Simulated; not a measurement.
## Vibrations at H_i in CaZnF4 (I4_1/a)

Which modes are local to H_i in CaZnF4 (I4_1/a), and how do they shift with mass?

Method: plane-wave PAW DFT, PBEsol; finite-displacement force constants among the atoms nearest to a defect, the others at rest.

### Step 1. The starting structure

The cell holds 49 atoms: 8 Ca, 8 Zn, 32 F and 1 H. Its edges and angles: a = 7.427 Å, b = 7.427 Å, c = 10.989 Å, α = 90.0°, β = 90.0°, γ = 90.0°. It derives from CaZnF4 (space group I4_1/a). Nearest the centre at fractional (0.520, 0.610, 0.455): F24 at 0.89 Å, H49 at 1.12 Å, Zn16 at 1.52 Å, F35 at 1.96 Å, F42 at 2.44 Å, F46 at 2.45 Å, F25 at 2.72 Å, F39 at 2.79 Å. The cell carries charge +1.

The cell's shortest repeat is 7.4 Å.

### Step 2. Vibrational modes, charge +1

Displacing only the atoms next to the defect is far cheaper than the whole cell and serves for modes that stay there; each atom costs up to six self-consistent solves.

The 6 atoms nearest to the defect's light atom are displaced in turn, the others stay at rest.

phon.qp1/input.yaml

```yaml
crystal:
  lattice:
    - [5.25148968, 5.25148968, 0.0]
    - [-5.25148968, 5.25148968, 0.0]
    - [0.0, 0.0, 10.98949675]
  atoms:
    - { symbol: Ca, position: [0.25018017403, 0.23090925373, 0.24545447962] }
    - { symbol: Ca, position: [0.24285730601, 0.76246941906, 0.75220653961] }
    - { symbol: Ca, position: [0.7440784808, 0.25270103447, 0.75260325702] }
    - { symbol: Ca, position: [0.75990817868, 0.74100679087, 0.24168240873] }
    - { symbol: Ca, position: [-0.00451103903, 0.00221378722, -0.00010475683] }
    - { symbol: Ca, position: [-0.00179358024, 0.49511866245, 0.49526313793] }
    - { symbol: Ca, position: [0.49747928719, -0.00735115096, 0.50132334628] }
    - { symbol: Ca, position: [0.49644469308, 0.50134152845, -0.00017126012] }
    - { symbol: Zn, position: [0.23545386623, 0.2601800984, 0.75877842082] }
    - { symbol: Zn, position: [0.24689476513, 0.73243528887, 0.24717912306] }
    - { symbol: Zn, position: [0.74401648927, 0.23628194792, 0.24874671529] }
    - { symbol: Zn, position: [0.7494605971, 0.75779982274, 0.75930376425] }
    - { symbol: Zn, position: [-0.00770808791, -0.01089224895, 0.50040167948] }
    - { symbol: Zn, position: [0.0057176873, 0.506236917, -0.00178777343] }
    - { symbol: Zn, position: [0.50115016052, 0.00813629055, -0.00070498068] }
    - { symbol: Zn, position: [0.43565461932, 0.43921595094, 0.50571980537] }
    - { symbol: F, position: [0.44935836871, 0.24801110398, 0.64587059063] }
    - { symbol: F, position: [0.47686045571, 0.6890188371, 0.17220018191] }
    - { symbol: F, position: [0.97006882763, 0.19541154369, 0.16461691151] }
    - { symbol: F, position: [0.95225466295, 0.73155183262, 0.64956816963] }
    - { symbol: F, position: [0.06383033735, 0.21288452665, 0.41847290334] }
    - { symbol: F, position: [0.01402965153, 0.72425547055, 0.90032768828] }
    - { symbol: F, position: [0.51583428316, 0.22240940209, 0.89866710697] }
    - { symbol: F, position: [0.5831737817, 0.70595607771, 0.43338521064] }
    - { symbol: F, position: [0.48290040171, 0.25695327001, 0.39391000087] }
    - { symbol: F, position: [0.44970878122, 0.78309371866, 0.91663584151] }
    - { symbol: F, position: [0.95419490862, 0.28436347139, 0.911493802] }
    - { symbol: F, position: [0.97677659939, 0.77160268721, 0.40214766004] }
    - { symbol: F, position: [0.01821478983, 0.31491252264, 0.66535388611] }
    - { symbol: F, position: [0.03536512384, 0.77324241896, 0.15189763507] }
    - { symbol: F, position: [0.53147196595, 0.27143588665, 0.14984567031] }
    - { symbol: F, position: [0.52809184228, 0.81383004949, 0.67009766483] }
    - { symbol: F, position: [0.21715299109, 0.45886395458, 0.09567835932] }
    - { symbol: F, position: [0.21750414354, 0.97000158427, 0.59000581104] }
    - { symbol: F, position: [0.69441640787, 0.49778866892, 0.56530001278] }
    - { symbol: F, position: [0.71789892993, 0.95352603733, 0.08854272128] }
    - { symbol: F, position: [0.27213082059, 0.48178314018, 0.84480180262] }
    - { symbol: F, position: [0.3085519776, 0.94789928758, 0.33691691409] }
    - { symbol: F, position: [0.80900237475, 0.46008052378, 0.32914160566] }
    - { symbol: F, position: [0.77745251925, 0.98280906568, 0.84353159435] }
    - { symbol: F, position: [0.19678874683, 0.0359831288, 0.83749761083] }
    - { symbol: F, position: [0.24367581954, 0.51561990944, 0.35290978821] }
    - { symbol: F, position: [0.72337353547, 0.01380093936, 0.3408182186] }
    - { symbol: F, position: [0.69043443887, 0.52910128633, 0.82879925696] }
    - { symbol: F, position: [0.2762443981, 0.03041384025, 0.08709951215] }
    - { symbol: F, position: [0.26318785418, 0.56661127842, 0.59177723218] }
    - { symbol: F, position: [0.77419695526, 0.06553363912, 0.58417405433] }
    - { symbol: F, position: [0.77803978605, 0.5368015529, 0.08075509529] }
    - { symbol: H, position: [0.65494573087, 0.62619582207, 0.49933113036] }
  host:
    repeats: [1, 1, 1]
    atoms:
      - { symbol: Ca, position: [0.25, 0.25, 0.25] }
      - { symbol: Ca, position: [0.25, 0.75, 0.75] }
      # ... 46 more atoms of the perfect host
total_charge: 1
basis:
  ecutwfc: 420
  xc_grid: 2
hamiltonian:
  xc: pbesol
kpoints:
  mp_grid: { grid: [1, 1, 1] }
scf:
  occupations: { method: fermi_dirac, width: 0.01 }
  max_iter: 100
output: {}
checkpoint:
  read: "../qp1.relax_smeared.run"
  write: "../phon.qp1.run"
  compress: false
  write_wavefunctions: false
  write_every: 100000
phonons:
  supercell: [1, 1, 1]
  displaced_sites: [15, 23, 31, 34, 38, 48]
```

Started as:

```
$ dft run input.yaml --threads 4 --pin off --max-ram 7536MiB --backend cpu --events-out ev --progress --plain --runs-dir out
```

Numbers of over 12 decimals in the logs are rounded to 6 here.

What it wrote:

```text
[... repeated set-up lines and file paths are left out, and long positions are rounded to six places ...]
Engine: dft, x86_64-unknown-linux-gnu
Pseudopotentials: kind: paw
Pseudopotential: Ca, paw, valence charge 10, recommended cutoff 420 eV (normal), Ca.paw
Pseudopotential: Zn, paw, valence charge 12, recommended cutoff 420 eV (normal), Zn.paw
Pseudopotential: F, paw, valence charge 7, recommended cutoff 420 eV (normal), F.paw
Pseudopotential: H, paw, valence charge 1, recommended cutoff 420 eV (normal), H.paw
Functional definition: PBEsol
  exchange = pbesol_x
  correlation = pbesol_c
Crystal: 49 atoms, lattice volume = 606.140 Å³
Basis set: ecut = 420 eV, 11893 PW (Γ), exchange–correlation on 100×100×150 points (8 copies of the dense FFT grid, shifted against one another)
Bands: 249, of which v1, the nominal top of the filled ones, is band 200 counted from 1 (199 counted from 0)
Symmetry: 1 space group operations
k-points: 1
Non-local potential: Ca, projectors of the file, l = 0: 3, l = 1: 2, l = 2: 2
Non-local potential: Zn, projectors of the file, l = 0: 2, l = 1: 2, l = 2: 3, l = 3: 1
Non-local potential: F, projectors of the file, l = 0: 2, l = 1: 2, l = 2: 1
Non-local potential: H, projectors of the file, l = 0: 2, l = 1: 1
PAW form: soft (Blöchl's): semilocal exchange-correlation on the pseudo side does not see the compensation charge
PAW frozen core: Ca, regenerated for the run's functional, and the local potential with it (the file was generated under x = pbe(κ = 0.804, μ = 0.219515), c = pbe(β = 0.066725))
PAW frozen core: Zn, regenerated for the run's functional, and the local potential with it (the file was generated under x = pbe(κ = 0.804, μ = 0.219515), c = pbe(β = 0.066725))
PAW frozen core: F, regenerated for the run's functional, and the local potential with it (the file was generated under x = pbe(κ = 0.804, μ = 0.219515), c = pbe(β = 0.066725))
PAW one-centre angular grid: Ca, 110 points (default); XC on 64 Gauss nodes
PAW one-centre angular grid: Zn, 590 points (default); XC on 64 Gauss nodes
PAW one-centre angular grid: F, 110 points (default); XC on 64 Gauss nodes
PAW one-centre angular grid: H, 110 points (default); XC on 64 Gauss nodes
Initial density: read from a saved state, or passed on in memory by an earlier SCF of this step, an earlier step, the calling program or the single point that the run made first
Stability of the state it starts from, as read at its close in the unpolarized treatment: not read negative (Ritz values of 1 − χ₀K, real part plus size of imaginary part, from 1.0 to 1.5, by its mixing steps under no symmetry)
Initial wavefunctions: those read from a saved state, or passed on in memory by an earlier step or the calling program
Functional: x = pbesol(κ = 0.804, μ = 0.123457), c = pbesol(β = 0.046)
iter 1 solved again at ethr=1.43e-11 eV; its pass at ethr=3.10e-3 eV (dr2=5.73e-8 eV) is discarded
SCF iter   1: F=—  HF=-66292.598922 eV  |F-HF|=—  |Δ(HF+E_count)|=         —  Δρ=3.29e-6  dr2=5.73e-8  ethr=1.43e-11  ⟨swp⟩=1.0  Hψ=694  notcnv=0
preconditioner: auto → Resta (q_TF=auto, 2.546 Å⁻¹)  ε∞=4.3  [insulator: Δε(μ)=5.019 eV  Ē_g=16.288 eV  σ=0.010 eV  W_gap=1.00  n_scr=156 (ndim 8)  ℏωp=29.6 eV  f_vac=0.094  D(μ)=0.00/eV (n_scr^D=0)  ε∞_Penn≈4.3]
SCF iter   2: F=—  HF=-66292.598922 eV  |F-HF|=—  |Δ(HF+E_count)|=   1.25e-8  Δρ=1.42e-6  dr2=1.81e-8  ethr=1.43e-11  ⟨swp⟩=2.0  Hψ=385  notcnv=0
SCF iter   3: F=—  HF=-66292.598922 eV  |F-HF|=—  |Δ(HF+E_count)|=  2.62e-10  Δρ=8.83e-7  dr2=9.29e-9  ethr=4.53e-12  ⟨swp⟩=2.0  Hψ=378  notcnv=0
SCF iter   4: F=—  HF=-66292.598922 eV  |F-HF|=—  |Δ(HF+E_count)|=   2.50e-9  Δρ=5.53e-7  dr2=2.04e-9  ethr=2.32e-12  ⟨swp⟩=3.0  Hψ=530  notcnv=0
SCF iter   5: F=—  HF=-66292.598922 eV  |F-HF|=—  |Δ(HF+E_count)|=  1.02e-10  Δρ=1.06e-7  dr2=9.57e-11  ethr=1.00e-12  ⟨swp⟩=2.0  Hψ=376  notcnv=0
[...]
SCF 8 converged in 10 iterations: F = -66292.598900 eV  dr2 = 2.64e-12
[...]
SCF 9 converged in 7 iterations: F = -66292.598900 eV  dr2 = 2.09e-12
[...]
SCF 10 converged in 9 iterations: F = -66292.598907 eV  dr2 = 5.35e-12
[...]
SCF 11 converged in 7 iterations: F = -66292.598905 eV  dr2 = 2.65e-12
[...]
SCF 12 converged in 9 iterations: F = -66292.598904 eV  dr2 = 5.80e-12
[...]
SCF 13 converged in 7 iterations: F = -66292.598899 eV  dr2 = 4.03e-12
[...]
SCF 14 converged in 10 iterations: F = -66292.598864 eV  dr2 = 2.80e-12
[...]
SCF 33 converged in 7 iterations: F = -66292.598903 eV  dr2 = 2.99e-12
[...]
SCF 34 converged in 10 iterations: F = -66292.598895 eV  dr2 = 3.14e-12
[...]
SCF 35 converged in 7 iterations: F = -66292.598903 eV  dr2 = 2.17e-12
[...]
SCF 36 converged in 9 iterations: F = -66292.598901 eV  dr2 = 4.62e-12
[...]
SCF 37 converged in 7 iterations: F = -66292.598905 eV  dr2 = 3.02e-12
SCF converged after 6 iterations
Free energy (F): -66292.598922 eV
Harris-Foulkes:  -66292.598922 eV  (|F-HF|=1.46e-11)
Internal energy: -66292.598922 eV  (E = F + TS)
E sigma→0 (E₀):  -66292.598922 eV
Fermi energy:    5.803850 eV
--- Per-component energies (eV) ---
  E_band       = -1956.129538
  E_kinetic    = 9877.888797
  E_local      = -37563.999051  (includes V_loc(G=0)·N_el)
  E_nonlocal   = 7874.420030
  E_hartree    = 14389.095906
  E_xc         = -4679.598242
  E_vxc        = -5018.041562  (∫ρ·V_xc dr)
  E_paw        = -27284.466289  (= ΣΔE_a)
  E_vpaw       = -5904.650915  (= ΣTr[D̂ρ^β])
  E_aug_tail   = 0.061375  (compensation charges beyond the density's cutoff)
  E_ewald      = -28914.688807
  E_core_change = 8.687358  (= ΣΔE_core)
  E_smearing   = -0.000000  (= −TS)
  E_closure    = 0.000000  (closes the sum)
  E_deformation_potential = 13.648480  (in the stress; not in F)
  Σ components = -66292.598922   (vs F -66292.598922, Δ=0.00e0)
--- Forces (eV/Å), atoms counted from 1 ---
  atom   1  Ca     0.00088357     0.00065032    -0.00073054
  atom   2  Ca    -0.00061895     0.00197945    -0.00053661
  [... 4 atoms left out ...]
  atom   7  Ca     0.00022269    -0.00002860    -0.00162488
  [... 8 atoms left out ...]
  atom  16  Zn     0.00114512     0.00592019    -0.00237575
  [... 7 atoms left out ...]
  atom  24  F     -0.00299164    -0.00237903    -0.00120663
  atom  25  F      0.00099297    -0.00129145    -0.00342759
  [... 6 atoms left out ...]
  atom  32  F      0.00000026     0.00036565     0.00103607
  [... 2 atoms left out ...]
  atom  35  F      0.00179191     0.00460118     0.00110940
  [... 3 atoms left out ...]
  atom  39  F      0.00119041    -0.00144613    -0.00070384
  [... 2 atoms left out ...]
  atom  42  F     -0.00176517    -0.00000114     0.00105647
  [... 3 atoms left out ...]
  atom  46  F     -0.00541391    -0.00223242     0.00135812
  [... 2 atoms left out ...]
  atom  49  H      0.00300469    -0.00589911     0.00191025
  max |Σ_I F_I| component: 3.37e-6 eV/Å
--- Band table (eV) ---
  k-point 0: bands = ["-32.8798", "-32.8621", "-32.8407", "-32.6966", [... 241 left out ...] "13.7051", "13.7076", "13.7569", "13.7805"]
--- Phonons: 36 displaced members + reference (amplitude 0.0025 Å, Σ member SCF iterations 302) ---
  symmetry images taken by strict's conditions (phonons.symmetry_images: auto; settled by no image being taken that strict refuses)
  force constants formed among 6 of 49 sites (Zn 15, F 23, F 31, F 34, F 38, H 48); the other 43 at rest. The modes move the named sites alone.
  the frequencies, the zero-point energy and the sums are of the block with the acoustic sum rule laid on its rows. Row sums over every site: 2.0e-4 eV/Å² at the most
  transpose residual: 1.6e-4 eV/Å²
  largest component of a force at the reference: 5.9e-3 eV/Å on a named site, 5.8e-3 eV/Å on a site at rest
  frequencies among the named sites at Γ of the cell (cm⁻¹): 120.58 129.16 144.01 146.89 165.90 180.71 201.57 232.30 273.24 281.15 295.84 318.83 390.03 395.45 566.01 1014.29 1317.58 1862.02
  unstable modes among the named sites: 0
  frequencies as built, with no sum rule (cm⁻¹): 120.57 129.16 144.01 146.89 165.90 180.71 201.56 232.30 273.24 281.15 295.84 318.82 390.02 395.45 566.01 1014.29 1317.57 1862.02
  zero-point energy: 0.498141 eV/cell   skipped modes (ω ≤ 0): 0
  not written: the harmonic force-constant file, the file of eigenvectors (these modes' are written with the force constants), the density of states and the dispersion, which are of every site
```

It took 57 s on 4 threads of Intel Xeon 6975P-C (Granite Rapids), shared host; peak memory 0.88 GiB; 3.5 min of CPU time.

The column dr2 measures how far the density is from self-consistency, as an energy; F and HF (Harris–Foulkes) agree once it is small.

Frequencies (cm⁻¹): 121, 129, 144, 147, 166, 181, 202, 232, 273, 281, 296, 319, 390, 395, 566, 1014, 1318, 1862.

The highest modes, neighbours within 0.3 cm⁻¹ together, with the atoms that hold the largest share of the mass-weighted motion:

| mode (cm⁻¹) | modes | mostly on | share |
| --- | --- | --- | --- |
| 1862 | 1 | H49 | 0.94 |
| 1318 | 1 | H49 | 0.98 |
| 1014 | 1 | H49 | 0.96 |
| 566 | 1 | 2 F atoms | 0.96 |
| 395 | 1 | F39 | 0.98 |
| 390 | 1 | F32 | 0.99 |
| 319 | 1 | Zn16 | 0.96 |
| 296 | 1 | F35 | 0.74 |
| 281 | 1 | 4 F atoms | 0.98 |
| 273 | 1 | 3 F atoms | 0.98 |
| 232 | 1 | 4 F atoms | 0.98 |
| 202 | 1 | 3 F atoms | 0.92 |

Displacements in the mode at 1862 cm⁻¹, the longest set to 1:

| atom | x | y | z |
| --- | --- | --- | --- |
| H49 | -0.75 | -0.16 | -0.64 |
| F24 | 0.04 | 0.00 | 0.04 |

The same force constants with one atom's mass changed (harmonic; one of equivalent atoms and modes; a selection: the three modes with most weight on each atom were tried, and rows pass where the shift fits the atom's share). 0.113 u is the muon, whose zero-point motion makes the harmonic value poor.

| atom | mass (u) | new mass (u) | mode (cm⁻¹) | with the new mass (cm⁻¹) | old over new |
| --- | --- | --- | --- | --- | --- |
| H49 | 1.008 | 0.113 | 1862 | 5416 | 0.344 |
| H49 | 1.008 | 0.113 | 1318 | 3902 | 0.338 |
| H49 | 1.008 | 0.113 | 1014 | 2966 | 0.342 |
| H49 | 1.008 | 2.014 | 1862 | 1356 | 1.373 |
| H49 | 1.008 | 2.014 | 1318 | 939 | 1.403 |
| H49 | 1.008 | 2.014 | 1014 | 734 | 1.381 |
| H49 | 1.008 | 3.016 | 1862 | 1142 | 1.631 |
| H49 | 1.008 | 3.016 | 1318 | 774 | 1.703 |
| H49 | 1.008 | 3.016 | 1014 | 615 | 1.649 |

### Step 3. Summary of results

| Quantity | Value |
| --- | --- |
| atoms displaced | 6 |
| highest modes | 1862, 1318, 1014, 566 cm⁻¹ |
| highest mode lies on | H49, share 0.94 |

What this shows: The highest mode among the displaced atoms lies at 1862 cm⁻¹, with a share of 0.94 on H49. More than 3 % above the host's highest zone-centre mode (510 cm⁻¹, from a linear-response run of the host's unit cell, which may be at another functional or a lower cutoff, so it is good to some per cent) lie 1862 cm⁻¹ (H49), 1318 cm⁻¹ (H49), 1014 cm⁻¹ (H49), 566 cm⁻¹ (2 F atoms). A mode above the host's spectrum can't spread into the crystal, and holding atoms can only lower the highest mode, so that one is local unless the host has higher modes off the zone centre. In the relaxed cell the nearest neighbours of H49 are F24 at 1.08 Å, F35 at 1.23 Å and Zn16 at 2.14 Å. Deuterium moves the 1862 cm⁻¹ mode to 1356 cm⁻¹, a ratio of 1.373 against √2 = 1.414 for a hydrogen on a fixed wall. These values are harmonic: anharmonicity lowers a free stretch of hydrogen by some per cent, and for hydrogen in a short hydrogen bond or a bridge it is much larger. Limits: harmonic modes at zero temperature, the far atoms held, one cell of 49 atoms sampled at the zone centre, and PBEsol's own bond lengths, which move frequencies by a few per cent.

[Logs are printed without paths, hosts, clocks, repeated set-up lines and the standing remarks that a program may print on its own settings, such as how far it seeks lower states.]

[Hosts, paths, dates, database ids (printed as entryN), source tags and the programs' standing remarks are cut or masked in the printed files.]

[For some hosts the program warned that the k-mesh of the response run may be too coarse for force constants and the static dielectric constant; such warnings are not shown here.]
